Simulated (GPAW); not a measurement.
# CaS (Oldhamite): G0W0 with GPAW, start to end, part 2 of 2

Aim: the G0W0 gap of CaS (Oldhamite) on LDA, step by step.

GPAW 26.7.0; LDA and many-body steps on it, plane waves. Known limits of the many-body steps: not at the basis limit; coarse k mesh.

So far. Step 3 (Bands along the symmetry lines): The gap is 2.164 eV, as in the run before at this level. Step 4 (Empty states on the mesh, 4×4×4 mesh, 422 bands): On this mesh the gap is 2.164 eV.

The database entry behind the starting cell differs from later determinations by our own check (0.1 to 0.3 % short, probably kX units), so it need not match the best structure at ambient conditions.

## (5) Screening and self-energy, 4×4×4 mesh, 191 bands, screening to 150 eV

Now the one-shot GW correction: screening in the RPA, then the self-energy of the levels asked for.

This step: G0W0 on LDA, plane waves, PAW.

File run.py:

```python
import json
import numpy as np
from gpaw.mpi import world
from gpaw.response.g0w0 import G0W0

gw = G0W0('full.gpw',
    filename='gw',
    kpts=[0, 5],
    bands=(6, 10),
    ecut=150,
    nbands=191,
    integrate_gamma='WS',
    ppa=True)
gw.calculate()
res = {mode: {k: v for k, v in r.items() if k != 'sigma_eskwn'}
       for mode, r in gw.all_results.items()}

if world.rank == 0:
    with open('result.json', 'w') as f:
        json.dump(res, f, default=lambda x: x.tolist())
```

On the command line:

```sh
$ mpirun -n 4 gpaw python run.py
```

Numbers of over 12 decimals in the logs are rounded to 6 here.

The program printed:

```text
Using integrator: PointIntegrator
FrequencyGridDescriptor(from 0.000+0.000j to 0.000+27.211j eV, 2 points)
Nonperiodic BCs:  [False False False]
Using integrator: PointIntegrator
FrequencyGridDescriptor(from 0.000+0.000j to 0.000+27.211j eV, 2 points)
Nonperiodic BCs:  [False False False]
  ___  _ _ _
 |   || | | |
 | | || | | |
 |__ ||_____|
 |___|

BZ k-points: Symmetries present (total): 48

  [... matrices ...]
64 k-points: 4 x 4 x 4 Monkhorst-Pack grid + [1/8,1/8,1/8]
8 k-points in the irreducible part of the Brillouin zone
       k-points in crystal coordinates                weights
   0:     0.00000000    0.00000000    0.00000000          1/64
   1:     0.25000000    0.25000000    0.00000000          6/64
   2:     0.25000000    0.25000000    0.25000000          8/64
   3:     0.50000000    0.25000000   -0.25000000          6/64
   4:     0.50000000    0.25000000    0.25000000         12/64
   5:     0.50000000    0.50000000    0.00000000          3/64
   6:     0.50000000    0.50000000    0.25000000         24/64
   7:     0.50000000    0.50000000    0.50000000          4/64

Distributing spins, k-points and bands (1 x 2 x 4) over 4 processes
Number of blocks: 1

Quasi particle states:
k-points (IBZ indices): [0, 5]
Band range: (6, 10)
  [... matrices ...]
Computational parameters:
Plane wave cut-off: 150 eV
Number of bands: 191
Coulomb cutoff: None
Broadening: 0.1 eV

fxc modes: GW
Kernel: RPA
Using Godby-Needs plasmon-pole approximation:
  Fitting energy: i*E0, E0 = 1.000 Hartree
Summing all q:

Calculating screened Coulomb potential
No Coulomb truncation
FrequencyGridDescriptor(from 0.000+0.000j to 0.000+27.211j eV, 2 points)
Removing empty qpoint cache files...

Calculating chi0 body with:
    Ground state adapter containing:
    Number of spins: 1
    Number of kpoints: 64
    Number of irreducible kpoints: 8
    Number of completely occupied states: 8
    Number of partially occupied states: 8
    Occupied states memory: 0.9765625 M / cpu

    Linear response parametrization:
    q_c: [0.0, 0.0, 0.0]
    Number of frequency points: 2
    Planewave cutoff: 150.0
    Number of bands: 191
    Number of planewaves: 181
    Broadening (eta): 1e-06
    comm.size: 4
    kncomm.size: 4
    blockcomm.size: 1

    Memory estimate of potentially large arrays:
        chi0_wGG: 0.999786 M / cpu
Integrating chi0 body.

Symmetries of q_c:
    Direct symmetries (Uq -> q): 48
    Indirect symmetries (TUq -> q): 0
In total 48 allowed symmetries.

  [... matrices ...]
8 groups of equivalent kpoints. 87.5% reduction.

Integral kind: response function
Integrating chi0 head and wings.

Symmetries of q_c:
    Direct symmetries (Uq -> q): 48
    Indirect symmetries (TUq -> q): 0
In total 48 allowed symmetries.

  [... matrices ...]
8 groups of equivalent kpoints. 87.5% reduction.

Integral kind: response function wings

Calculating chi0 body with:
    Ground state adapter containing:
    Number of spins: 1
    Number of kpoints: 64
    Number of irreducible kpoints: 8
    Number of completely occupied states: 8
    Number of partially occupied states: 8
    Occupied states memory: 0.9765625 M / cpu

    Linear response parametrization:
[... the further q-points ...]

Results:
f:      Occupation numbers
eps:     KS-eigenvalues [eV]
vxc:     KS vxc [eV]
exx:     Exact exchange [eV]
sigma:   Self-energies [eV]
dsigma:  Self-energy derivatives
Z:       Renormalization factors
qp:      QP-energies [eV]

k-point 0 (0): (0.000, 0.000, 0.000)                GW
band       f     eps     vxc     exx   sigma  dsigma       Z      qp
                                                                   GW
   6   1.000   4.006 -15.356 -18.073   1.630  -0.274   0.785   3.152
   7   1.000   4.006 -15.356 -18.073   1.630  -0.274   0.785   3.152
   8   0.000   7.909 -11.714  -6.876  -4.077  -0.221   0.819   8.532
   9   0.000   7.982 -13.344  -6.754  -4.506  -0.232   0.812   9.673

k-point 1 (5): (0.500, 0.500, 0.000)                GW
band       f     eps     vxc     exx   sigma  dsigma       Z      qp
                                                                   GW
   6   1.000   3.179 -14.695 -17.791   1.889  -0.278   0.782   2.236
   7   1.000   3.179 -14.695 -17.791   1.889  -0.278   0.782   2.236
   8   0.000   6.170 -11.115  -5.825  -3.887  -0.219   0.821   7.321
   9   0.000   9.458 -16.464  -8.969  -4.709  -0.240   0.806  11.705
```

Wall time 34 s (4 MPI ranks of Arm Neoverse V2, shared host); peak memory 1.1 GiB.

This step gave:

```yaml
g0w0_gap_on_the_points_computed: 4.169 eV
least_direct_g0w0_gap_on_the_computed_points: 5.086 eV
z_at_the_valence_top: 0.7849
z_at_the_conduction_bottom: 0.8205
starting_gap_on_the_mesh: 2.164 eV
k_of_the_valence_top: 0, 0, 0
k_of_the_conduction_bottom: 0.5, 0.5, 0
```

The gap on the mesh goes from 2.16 eV to 4.17 eV, a correction of +2.01 eV.

Limits: finite bands, cutoff and mesh; coarse k mesh. v1 is the top filled band, c1 the lowest empty one. Levels before and after the correction, in eV, zero at the valence-band top of each column:

```
           conduction bottom  valence top
Kohn-Sham               2.16         0.00
     G0W0               4.17         0.00
```

```
                       level  energy (eV)
Kohn-Sham            Γ v2-v1        0.000
Kohn-Sham               Γ c1        3.903
Kohn-Sham               Γ c2        3.976
Kohn-Sham  (0.5 0.5 0) v2-v1       -0.827
Kohn-Sham     (0.5 0.5 0) c1        2.164
Kohn-Sham     (0.5 0.5 0) c2        5.452
     G0W0            Γ v2-v1        0.000
     G0W0               Γ c1        5.380
     G0W0               Γ c2        6.521
     G0W0  (0.5 0.5 0) v2-v1       -0.917
     G0W0     (0.5 0.5 0) c1        4.169
     G0W0     (0.5 0.5 0) c2        8.553
```

## (6) Where the time went

Times are wall times on 4 MPI ranks of Arm Neoverse V2, shared host, good to a factor of about two.

```
                          step   time  share  memory (GiB)
                  ground state  3.8 s    8 %          0.57
bands along the symmetry lines  4.2 s    9 %          0.62
      empty states on the mesh  5.2 s   11 %          0.94
     screening and self-energy   34 s   72 %           1.1
```

## (7) What came out

```yaml
lda_gap: 2.16 eV, indirect
g0w0_gap_on_the_mesh: 4.17 eV
gw_settings: 4×4×4 mesh, 191 bands, screening to 150 eV, Godby-Needs plasmon pole
known_limits: not at the basis limit; coarse k mesh
```

**Reading.** G0W0 moves the gap on the mesh from 2.16 eV to 4.17 eV (+2.01 eV), with Z of 0.78 and 0.82 at the edges. Only 2 of the mesh's irreducible points were corrected, so a valley elsewhere could overtake. The dearest step here is «screening and self-energy». Bands and cutoff are finite, so the gap is not at the basis limit. The miss can reach some tenths of an eV and take either sign; the mesh is an error of its own. These stock PAW sets were not made for GW. In the G0W0 run levels were corrected at 2 k points alone, so a gap called «on the mesh» is the least over those, and an edge elsewhere would be missed. The 4×4×4 mesh is coarse for this cell, which bears on the long-range parts of exchange and screening.

[Paths, hosts, dates, memory and timing lines, banners, echoed tables and standing remarks are left out of the program output.]

[Logs are printed without paths, hosts, clocks, repeated set-up lines and the standing remarks that a program may print on its own settings, such as how far it seeks lower states.]

[Runs of the session that timed out or met a known fault of the program may be left out.]

[Hosts, paths, dates, database ids (printed as entryN), source tags and the programs' standing remarks are cut or masked in the printed files.]
